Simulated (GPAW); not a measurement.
# Near-edge structure at the Sn K edge of SnS (Fm-3m)

How does the Sn K edge of SnS (Fm-3m) move when the bonds are compressed or stretched?

Calculated with GPAW 26.7.0; X-ray absorption from dipole matrix elements to empty bands, plane-wave PAW LDA.

Most raw output is cut from this account.

## 1. Set-up

The structure is cubic, space group Fm-3m (No. 225). The conventional cell has a = 5.800 Å, b = 5.800 Å, c = 5.800 Å, α = 90.00°, β = 90.00°, γ = 90.00°. Nearest to Sn lie 6 S at 2.90 Å. Nearest to S lie 6 Sn at 2.90 Å. Farther neighbours and most contacts between anions are not listed.

Structure file:

```xyz
2
Lattice="0.0000 2.9000 2.9000 2.9000 0.0000 2.9000 2.9000 2.9000 0.0000" Properties=species:S:1:pos:R:3 pbc="T T T"
Sn    2.9000    2.9000    2.9000
S     0.0000    0.0000    0.0000
```

## 2. The field without a hole

The ground state comes first: it tells whether the system has a gap, which decides how the excited electron is treated.

scf.py

```python
import numpy as np
from ase import Atoms
from ase.parallel import parprint, paropen
from gpaw import GPAW, PW, FermiDirac, Mixer, MixerDif, setup_paths
from gpaw.test import gen
setup_paths.insert(0, '.')
gen('Sn', name='nch1s', xcname='LDA', corehole=(1, 0, 0), write_xml=True)
from gpaw.mpi import world
world.barrier()

atoms = Atoms('SnS',
    cell=[[0, 2.9, 2.9],
     [2.9, 0, 2.9],
     [2.9, 2.9, 0]],
    scaled_positions=[[0.5, 0.5, 0.5],
     [0, 0, 0]],
    pbc=True)
atoms.calc = calc = GPAW(legacy_gpaw=True, mode=PW(430, force_complex_dtype=True), xc='LDA', setups={0: 'nch1s'},
    kpts={'size': (7, 7, 7), 'gamma': True}, occupations=FermiDirac(0.05),
    charge=0, mixer=Mixer(0.1, 5, 50), maxiter=150,
    convergence={'density': 0.0001, 'eigenstates': 1e-6}, txt='scf.txt')
energy = atoms.get_potential_energy() + calc.get_reference_energy()
ef = calc.get_fermi_level()
out = dict(energy=energy, fermi=ef, forces=atoms.get_forces().tolist())
parprint(f'all-electron energy {energy:.4f} eV, Fermi level {ef:.4f} eV')
ev = np.array([[calc.get_eigenvalues(k, s) for k in range(len(calc.get_ibz_k_points()))] for s in range(calc.get_number_of_spins())])
out['homo'], out['lumo'], out['counts'] = ev[ev < ef].max(), ev[ev > ef].min(), sorted(set((ev < ef).sum((0, 2)).tolist()))
out['filled'] = (ev[:, 0] < ef).sum(1).tolist()
import json
with paropen('out.json', 'w') as f:
    json.dump(out, f)
```

The run is started by

```
> OMP_NUM_THREADS=1 mpirun -n 4 gpaw python scf.py
```

The job ended after 4.8 s (4 MPI ranks of Intel Xeon Platinum 8488C (Sapphire Rapids), shared host; peak memory 0.17 GiB; 18 s of CPU time).

The mesh shows a gap of 0.88 eV, so the hole is first treated in a charged cell, without the excited electron.

## 3. Reference energy of the supercell

The photon energy needs a difference of total energies, so the cell and mesh of the coming hole run are first run without a hole.

Changes to scf.py since step 2:

```diff
@@ -10,11 +10,17 @@
 
-atoms = Atoms('SnS',
-    cell=[[0, 2.9, 2.9],
-     [2.9, 0, 2.9],
-     [2.9, 2.9, 0]],
+atoms = Atoms('Sn4S4',
+    cell=[[0, -5.8, 0],
+     [-5.8, 0, 0],
+     [0, 0, -5.8]],
     scaled_positions=[[0.5, 0.5, 0.5],
-     [0, 0, 0]],
+     [0, 0.5, 0],
+     [0.5, 0, 0],
+     [0, 0, 0.5],
+     [0, 0, 0],
+     [0.5, 0, 0.5],
+     [0, 0.5, 0.5],
+     [0.5, 0.5, 0]],
     pbc=True)
 atoms.calc = calc = GPAW(legacy_gpaw=True, mode=PW(430, force_complex_dtype=True), xc='LDA', setups={0: 'nch1s'},
-    kpts={'size': (7, 7, 7), 'gamma': True}, occupations=FermiDirac(0.05),
+    kpts={'size': (3, 3, 3), 'gamma': True}, occupations=FermiDirac(0.02),
     charge=0, mixer=Mixer(0.1, 5, 50), maxiter=150,
```

Elapsed: 6.5 s, on 4 MPI ranks; peak memory 0.23 GiB.

Reference energy: -714801.915 eV with the cores included.

## 4. Spectrum with FCH, Sn atom 1

The holes are 5.8 Å apart. In GPAW the data set carries the hole's charge, so charge=0 means a charged cell and charge=-1 a neutral one. The excited electron is left out and a uniform background balances the charge. After the field has converged, empty bands are computed with the density fixed and the dipole matrix elements are summed.

The absorber has 6 S at 2.90 Å (octahedral, site symmetry m-3m).

xas.py

```python
import numpy as np
from ase import Atoms
from ase.parallel import parprint, paropen
from gpaw import GPAW, PW, FermiDirac, Mixer, MixerDif, setup_paths
from gpaw.test import gen
setup_paths.insert(0, '.')
gen('Sn', name='fch1s', xcname='LDA', corehole=(1, 0, 1), write_xml=True)
from gpaw.mpi import world
world.barrier()

atoms = Atoms('Sn4S4',
    cell=[[0, -5.8, 0],
     [-5.8, 0, 0],
     [0, 0, -5.8]],
    scaled_positions=[[0.5, 0.5, 0.5],
     [0, 0.5, 0],
     [0.5, 0, 0],
     [0, 0, 0.5],
     [0, 0, 0],
     [0.5, 0, 0.5],
     [0, 0.5, 0.5],
     [0.5, 0.5, 0]],
    pbc=True)
atoms.calc = calc = GPAW(legacy_gpaw=True, mode=PW(430, force_complex_dtype=True), xc='LDA', setups={0: 'fch1s'},
    kpts={'size': (3, 3, 3), 'gamma': True}, occupations=FermiDirac(0.02),
    charge=0, mixer=Mixer(0.1, 5, 50), maxiter=150,
    convergence={'density': 0.0001, 'eigenstates': 1e-6}, txt='scf.txt')
energy = atoms.get_potential_energy() + calc.get_reference_energy()
ef = calc.get_fermi_level()
out = dict(energy=energy, fermi=ef, forces=atoms.get_forces().tolist())
parprint(f'all-electron energy {energy:.4f} eV, Fermi level {ef:.4f} eV')
ev = np.array([[calc.get_eigenvalues(k, s) for k in range(len(calc.get_ibz_k_points()))] for s in range(calc.get_number_of_spins())])
out['homo'], out['lumo'], out['counts'] = ev[ev < ef].max(), ev[ev > ef].min(), sorted(set((ev < ef).sum((0, 2)).tolist()))
out['filled'] = (ev[:, 0] < ef).sum(1).tolist()

from ase.units import Ha
from gpaw.xas import dipole_matrix_elements
nb = int(calc.get_number_of_electrons() / 2) + 119
top, nb = nb, nb + 8 + nb // 12
nscf = calc.fixed_density(kpts={'size': (4, 4, 4), 'gamma': True}, nbands=nb,
    convergence={'bands': top, 'eigenstates': 5e-3}, maxiter=60, txt='nscf.txt')
cell = atoms.cell.array
ops = [cell.T @ U.T @ np.linalg.inv(cell.T) for U in nscf.wfs.kd.symmetry.op_scc]
filled = [40]  # bands filled in the ground state, by spin
E = np.arange(-6, 34, 0.1)
fwhm = np.interp(E, [4, 25], [8.49, 8.49])
Y, X, zero, highest = 0, 0, 1e9, 1e9
for spin in range(nscf.get_number_of_spins()):
    wfs = nscf.wfs
    mine = wfs.bd.get_slice()  # this rank's bands
    A = dipole_matrix_elements(wfs.setups[0])
    eps = np.zeros((wfs.kd.nibzkpts, nb))
    d = np.zeros((3, A.shape[1], wfs.kd.nibzkpts, nb), complex)
    for kpt in wfs.kpt_u:
        if kpt.s == spin and 0 in kpt.P_ani:
            eps[kpt.k, mine] = kpt.eps_n * Ha
            d[:, :, kpt.k, mine] = (kpt.weight * wfs.nspins / 2) ** 0.5 * np.inner(A, kpt.P_ani[0])
    world.sum(eps)
    world.sum(d)
    T = np.einsum('amkn,bmkn->abkn', d, d.conj()).real
    T = sum(np.einsum('ai,ijkn,bj->abkn', R, T, R) for R in ops) / len(ops)
    empty = np.ones_like(eps, bool) & (np.arange(nb) >= filled[spin])
    zero, highest = min(zero, eps[empty].min()), min(highest, eps[:, top - 1].min())
    lines = [(eps, T, empty)] if spin == 0 else lines + [(eps, T, empty)]
for eps, T, empty in lines:
    f = np.einsum('aakn->akn', T).reshape(3, -1)
    x = eps.ravel() - zero
    w = np.interp(x, E, fwhm) / 2.35482
    g = np.exp(-0.5 * ((E[:, None] - x) / w) ** 2) / (w * (2 * np.pi) ** 0.5)
    Y = Y + (f * empty.ravel()) @ g.T
    X = X + (f * ~empty.ravel()) @ g.T
out.update(E=E.round(2).tolist(), xas=Y.tolist(), xes=X.tolist(), zero=zero, valid=highest - zero, nk=len(eps), nb=nb)
for i in range(0, len(E), 10):
    parprint(f'{E[i]:7.2f}', *(f'{v:10.3e}' for v in Y[:, i]))
import json
with paropen('out.json', 'w') as f:
    json.dump(out, f)
```

The run is started by

```
> OMP_NUM_THREADS=1 mpirun -n 4 gpaw python xas.py
```

Run time: 29 s. Hardware: 4 MPI ranks; peak memory 0.28 GiB.

The Sn K spectrum, Sn atom 1, full core hole (charged cell) (energy from the lowest empty level; intensity scaled to a mean of 1 over the first 20 eV):

| E (eV) | intensity |
| --- | --- |
| -2.0 | 0.77 |
| -1.4 | 0.90 |
| -0.8 | 1.03 |
| -0.2 | 1.15 |
| 0.4 | 1.26 |
| 1.0 | 1.34 |
| 1.6 | 1.40 |
| 2.2 | 1.43 |
| 2.8 | 1.43 |
| 3.4 | 1.41 |
| 4.0 | 1.36 |
| 4.6 | 1.29 |
| 5.2 | 1.21 |
| 5.8 | 1.13 |
| 6.4 | 1.05 |
| 7.0 | 0.98 |
| 7.6 | 0.92 |
| 8.2 | 0.87 |
| 8.8 | 0.84 |
| 9.4 | 0.82 |
| 10.0 | 0.81 |
| 10.6 | 0.81 |
| 11.2 | 0.82 |
| 11.8 | 0.83 |
| 12.4 | 0.84 |
| 13.0 | 0.85 |
| 13.6 | 0.86 |
| 14.2 | 0.87 |
| 14.8 | 0.87 |
| 15.4 | 0.87 |
| 16.0 | 0.87 |
| 16.6 | 0.86 |
| 17.2 | 0.85 |
| 17.8 | 0.83 |
| 18.4 | 0.82 |
| 19.0 | 0.81 |
| 19.6 | 0.80 |
| 20.2 | 0.80 |
| 20.8 | 0.79 |
| 21.4 | 0.80 |
| 22.0 | 0.80 |
| 22.6 | 0.81 |
| 23.2 | 0.82 |
| 23.8 | 0.84 |
| 24.4 | 0.85 |
| 25.0 | 0.87 |
| 25.6 | 0.88 |
| 26.2 | 0.89 |
| 26.8 | 0.90 |
| 27.4 | 0.91 |
| 28.0 | 0.91 |
| 28.6 | 0.91 |
| 29.2 | 0.92 |
| 29.8 | 0.92 |
| 30.4 | 0.92 |
| 31.0 | 0.92 |

Main maxima below 27 eV (height): 2.6 eV (1.44) and 15.0 eV (0.87). A K edge sees empty p states on the absorber.

The energy difference (zero at 29256 eV) isn't read as a photon energy: for so heavy an absorber the terms left out (the hole's spin, the functional's error) amount to tens of eV or more.

## 5. Reference energy of the supercell

The cell changes for the next run, so it gets a reference energy of its own.

The cell differs from the one that the last finished run ended in (a 5.800 → 5.682 Å, b 5.800 → 5.682 Å, c 5.800 → 5.682 Å).

Changes to scf.py since step 3:

```diff
@@ -11,5 +11,5 @@
 atoms = Atoms('Sn4S4',
-    cell=[[0, -5.8, 0],
-     [-5.8, 0, 0],
-     [0, 0, -5.8]],
+    cell=[[0, -5.68159943, 0],
+     [-5.68159943, 0, 0],
+     [0, 0, -5.68159943]],
     scaled_positions=[[0.5, 0.5, 0.5],
```

The run is started by

```
> OMP_NUM_THREADS=1 mpirun -n 4 gpaw python scf.py
```

The job ended after 6.6 s (4 MPI ranks; peak memory 0.23 GiB; 25 s of CPU time).

Reference energy: -714802.087 eV with the cores included.

## 6. Spectrum with FCH, Sn atom 1

Shorter bonds are expected to push antibonding states and scattering resonances up, and longer ones down; the cell is scaled to test that.

Changed against the first core-hole run: volume scale from 1 to 0.94.

Changes to xas.py since step 4:

```diff
@@ -11,5 +11,5 @@
 atoms = Atoms('Sn4S4',
-    cell=[[0, -5.8, 0],
-     [-5.8, 0, 0],
-     [0, 0, -5.8]],
+    cell=[[0, -5.68159943, 0],
+     [-5.68159943, 0, 0],
+     [0, 0, -5.68159943]],
     scaled_positions=[[0.5, 0.5, 0.5],
@@ -37,3 +37,3 @@
 from gpaw.xas import dipole_matrix_elements
-nb = int(calc.get_number_of_electrons() / 2) + 119
+nb = int(calc.get_number_of_electrons() / 2) + 112
 top, nb = nb, nb + 8 + nb // 12
```

The run is started by

```
> OMP_NUM_THREADS=1 mpirun -n 4 gpaw python xas.py
```

The job ended after 26 s (4 MPI ranks; peak memory 0.27 GiB; 1.7 min of CPU time).

| E (eV) | first run | this run |
| --- | --- | --- |
| -2.0 | 0.77 | 0.73 |
| -1.0 | 0.99 | 0.95 |
| 0.0 | 1.19 | 1.15 |
| 1.0 | 1.34 | 1.31 |
| 2.0 | 1.43 | 1.40 |
| 3.0 | 1.43 | 1.41 |
| 4.0 | 1.36 | 1.36 |
| 5.0 | 1.24 | 1.25 |
| 6.0 | 1.10 | 1.13 |
| 7.0 | 0.98 | 1.01 |
| 8.0 | 0.89 | 0.91 |
| 9.0 | 0.83 | 0.85 |
| 10.0 | 0.81 | 0.82 |
| 11.0 | 0.81 | 0.82 |
| 12.0 | 0.83 | 0.83 |
| 13.0 | 0.85 | 0.85 |
| 14.0 | 0.87 | 0.86 |
| 15.0 | 0.87 | 0.87 |
| 16.0 | 0.87 | 0.87 |
| 17.0 | 0.85 | 0.85 |
| 18.0 | 0.83 | 0.83 |
| 19.0 | 0.81 | 0.80 |
| 20.0 | 0.80 | 0.78 |
| 21.0 | 0.79 | 0.77 |
| 22.0 | 0.80 | 0.77 |
| 23.0 | 0.82 | 0.78 |
| 24.0 | 0.84 | 0.80 |
| 25.0 | 0.87 | 0.83 |
| 26.0 | 0.89 | 0.85 |
| 27.0 | 0.90 | 0.87 |
| 28.0 | 0.91 | 0.88 |
| 29.0 | 0.92 | 0.89 |
| 30.0 | 0.92 | 0.89 |

The scaled spectrum changes by 2 % r.m.s. The highest intensity below 24 eV stays at 2.6 eV.

The photon energy of the zero moves by +0.03 eV.

## 7. Reference energy of the supercell

The cell differs from the one that the last finished run ended in (a 5.682 → 5.741 Å, b 5.682 → 5.741 Å, c 5.682 → 5.741 Å).

Changes to scf.py since step 5:

```diff
@@ -11,5 +11,5 @@
 atoms = Atoms('Sn4S4',
-    cell=[[0, -5.68159943, 0],
-     [-5.68159943, 0, 0],
-     [0, 0, -5.68159943]],
+    cell=[[0, -5.74141014, 0],
+     [-5.74141014, 0, 0],
+     [0, 0, -5.74141014]],
     scaled_positions=[[0.5, 0.5, 0.5],
```

The run is started by

```
> OMP_NUM_THREADS=1 mpirun -n 4 gpaw python scf.py
```

Wall time 6.5 s (4 MPI ranks); peak memory 0.23 GiB; 25 s of CPU time.

Reference energy: -714802.034 eV with the cores included.

## 8. Spectrum with FCH, Sn atom 1

Changed against the first core-hole run: volume scale from 1 to 0.97.

Changes to xas.py since step 6:

```diff
@@ -11,5 +11,5 @@
 atoms = Atoms('Sn4S4',
-    cell=[[0, -5.68159943, 0],
-     [-5.68159943, 0, 0],
-     [0, 0, -5.68159943]],
+    cell=[[0, -5.74141014, 0],
+     [-5.74141014, 0, 0],
+     [0, 0, -5.74141014]],
     scaled_positions=[[0.5, 0.5, 0.5],
@@ -37,3 +37,3 @@
 from gpaw.xas import dipole_matrix_elements
-nb = int(calc.get_number_of_electrons() / 2) + 112
+nb = int(calc.get_number_of_electrons() / 2) + 115
 top, nb = nb, nb + 8 + nb // 12
```

The run is started by

```
> OMP_NUM_THREADS=1 mpirun -n 4 gpaw python xas.py
```

The job ended after 27 s (4 MPI ranks; peak memory 0.28 GiB).

| E (eV) | first run | this run |
| --- | --- | --- |
| -2.0 | 0.77 | 0.75 |
| -1.0 | 0.99 | 0.97 |
| 0.0 | 1.19 | 1.17 |
| 1.0 | 1.34 | 1.33 |
| 2.0 | 1.43 | 1.41 |
| 3.0 | 1.43 | 1.42 |
| 4.0 | 1.36 | 1.36 |
| 5.0 | 1.24 | 1.25 |
| 6.0 | 1.10 | 1.11 |
| 7.0 | 0.98 | 0.99 |
| 8.0 | 0.89 | 0.90 |
| 9.0 | 0.83 | 0.84 |
| 10.0 | 0.81 | 0.81 |
| 11.0 | 0.81 | 0.82 |
| 12.0 | 0.83 | 0.83 |
| 13.0 | 0.85 | 0.85 |
| 14.0 | 0.87 | 0.86 |
| 15.0 | 0.87 | 0.87 |
| 16.0 | 0.87 | 0.87 |
| 17.0 | 0.85 | 0.85 |
| 18.0 | 0.83 | 0.83 |
| 19.0 | 0.81 | 0.81 |
| 20.0 | 0.80 | 0.79 |
| 21.0 | 0.79 | 0.78 |
| 22.0 | 0.80 | 0.79 |
| 23.0 | 0.82 | 0.80 |
| 24.0 | 0.84 | 0.82 |
| 25.0 | 0.87 | 0.85 |
| 26.0 | 0.89 | 0.87 |
| 27.0 | 0.90 | 0.89 |
| 28.0 | 0.91 | 0.90 |
| 29.0 | 0.92 | 0.90 |
| 30.0 | 0.92 | 0.90 |
| 31.0 | 0.92 | 0.89 |

The scaled spectrum changes by 1 % r.m.s. The highest intensity below 24 eV stays at 2.6 eV.

The photon energy of the zero moves by +0.01 eV.

## 9. Supercell without a hole, the energy reference

The cell differs from the one that the last finished run ended in (a 5.741 → 5.857 Å, b 5.741 → 5.857 Å, c 5.741 → 5.857 Å).

Changes to scf.py since step 7:

```diff
@@ -11,5 +11,5 @@
 atoms = Atoms('Sn4S4',
-    cell=[[0, -5.74141014, 0],
-     [-5.74141014, 0, 0],
-     [0, 0, -5.74141014]],
+    cell=[[0, -5.85742948, 0],
+     [-5.85742948, 0, 0],
+     [0, 0, -5.85742948]],
     scaled_positions=[[0.5, 0.5, 0.5],
```

The run is started by

```
> OMP_NUM_THREADS=1 mpirun -n 4 gpaw python scf.py
```

It took 7.3 s on 4 MPI ranks; peak memory 0.23 GiB.

Reference energy: -714801.748 eV with the cores included.

## 10. Spectrum with FCH, Sn atom 1

Changed against the first core-hole run: volume scale from 1 to 1.03.

Changes to xas.py since step 8:

```diff
@@ -11,5 +11,5 @@
 atoms = Atoms('Sn4S4',
-    cell=[[0, -5.74141014, 0],
-     [-5.74141014, 0, 0],
-     [0, 0, -5.74141014]],
+    cell=[[0, -5.85742948, 0],
+     [-5.85742948, 0, 0],
+     [0, 0, -5.85742948]],
     scaled_positions=[[0.5, 0.5, 0.5],
@@ -37,3 +37,3 @@
 from gpaw.xas import dipole_matrix_elements
-nb = int(calc.get_number_of_electrons() / 2) + 115
+nb = int(calc.get_number_of_electrons() / 2) + 122
 top, nb = nb, nb + 8 + nb // 12
```

The run is started by

```
> OMP_NUM_THREADS=1 mpirun -n 4 gpaw python xas.py
```

It took 31 s on 4 MPI ranks; peak memory 0.29 GiB; 2.1 min of CPU time.

| E (eV) | first run | this run |
| --- | --- | --- |
| -2.0 | 0.77 | 0.78 |
| -1.0 | 0.99 | 1.01 |
| 0.0 | 1.19 | 1.21 |
| 1.0 | 1.34 | 1.36 |
| 2.0 | 1.43 | 1.44 |
| 3.0 | 1.43 | 1.43 |
| 4.0 | 1.36 | 1.35 |
| 5.0 | 1.24 | 1.23 |
| 6.0 | 1.10 | 1.09 |
| 7.0 | 0.98 | 0.97 |
| 8.0 | 0.89 | 0.88 |
| 9.0 | 0.83 | 0.82 |
| 10.0 | 0.81 | 0.81 |
| 11.0 | 0.81 | 0.81 |
| 12.0 | 0.83 | 0.83 |
| 13.0 | 0.85 | 0.85 |
| 14.0 | 0.87 | 0.87 |
| 15.0 | 0.87 | 0.87 |
| 16.0 | 0.87 | 0.87 |
| 17.0 | 0.85 | 0.85 |
| 18.0 | 0.83 | 0.83 |
| 19.0 | 0.81 | 0.81 |
| 20.0 | 0.80 | 0.81 |
| 21.0 | 0.79 | 0.81 |
| 22.0 | 0.80 | 0.82 |
| 23.0 | 0.82 | 0.84 |
| 24.0 | 0.84 | 0.86 |
| 25.0 | 0.87 | 0.88 |
| 26.0 | 0.89 | 0.90 |
| 27.0 | 0.90 | 0.91 |
| 28.0 | 0.91 | 0.92 |
| 29.0 | 0.92 | 0.93 |
| 30.0 | 0.92 | 0.93 |
| 31.0 | 0.92 | 0.93 |

The scaled spectrum changes by 1 % r.m.s. The highest intensity below 24 eV goes from 2.6 eV (1.44) to 2.4 eV (1.44).

The photon energy of the zero moves by -0.01 eV.

## 11. Reference energy of the supercell

The cell differs from the one that the last finished run ended in (a 5.857 → 5.914 Å, b 5.857 → 5.914 Å, c 5.857 → 5.914 Å).

Changes to scf.py since step 9:

```diff
@@ -11,5 +11,5 @@
 atoms = Atoms('Sn4S4',
-    cell=[[0, -5.85742948, 0],
-     [-5.85742948, 0, 0],
-     [0, 0, -5.85742948]],
+    cell=[[0, -5.91375437, 0],
+     [-5.91375437, 0, 0],
+     [0, 0, -5.91375437]],
     scaled_positions=[[0.5, 0.5, 0.5],
```

The run is started by

```
> OMP_NUM_THREADS=1 mpirun -n 4 gpaw python scf.py
```

The job ended after 7.3 s (4 MPI ranks; peak memory 0.24 GiB).

Reference energy: -714801.523 eV with the cores included.

(Part 1 of 2 ends here.)

[Logs are printed without paths, hosts, clocks, repeated set-up lines and the standing remarks that a program may print on its own settings, such as how far it seeks lower states.]

[Hosts, paths, dates, database ids (printed as entryN), source tags and the programs' standing remarks are cut or masked in the printed files.]

[Lists of maxima count a maximum above −3 eV only where it reaches 4 % of the highest in the window and stands out from its surroundings by 2 % of it (1.5 % where it reaches 55 %); shoulders and weaker maxima are passed over, and of the rest the first, up to two pre-edge ones and the few strongest are named.]
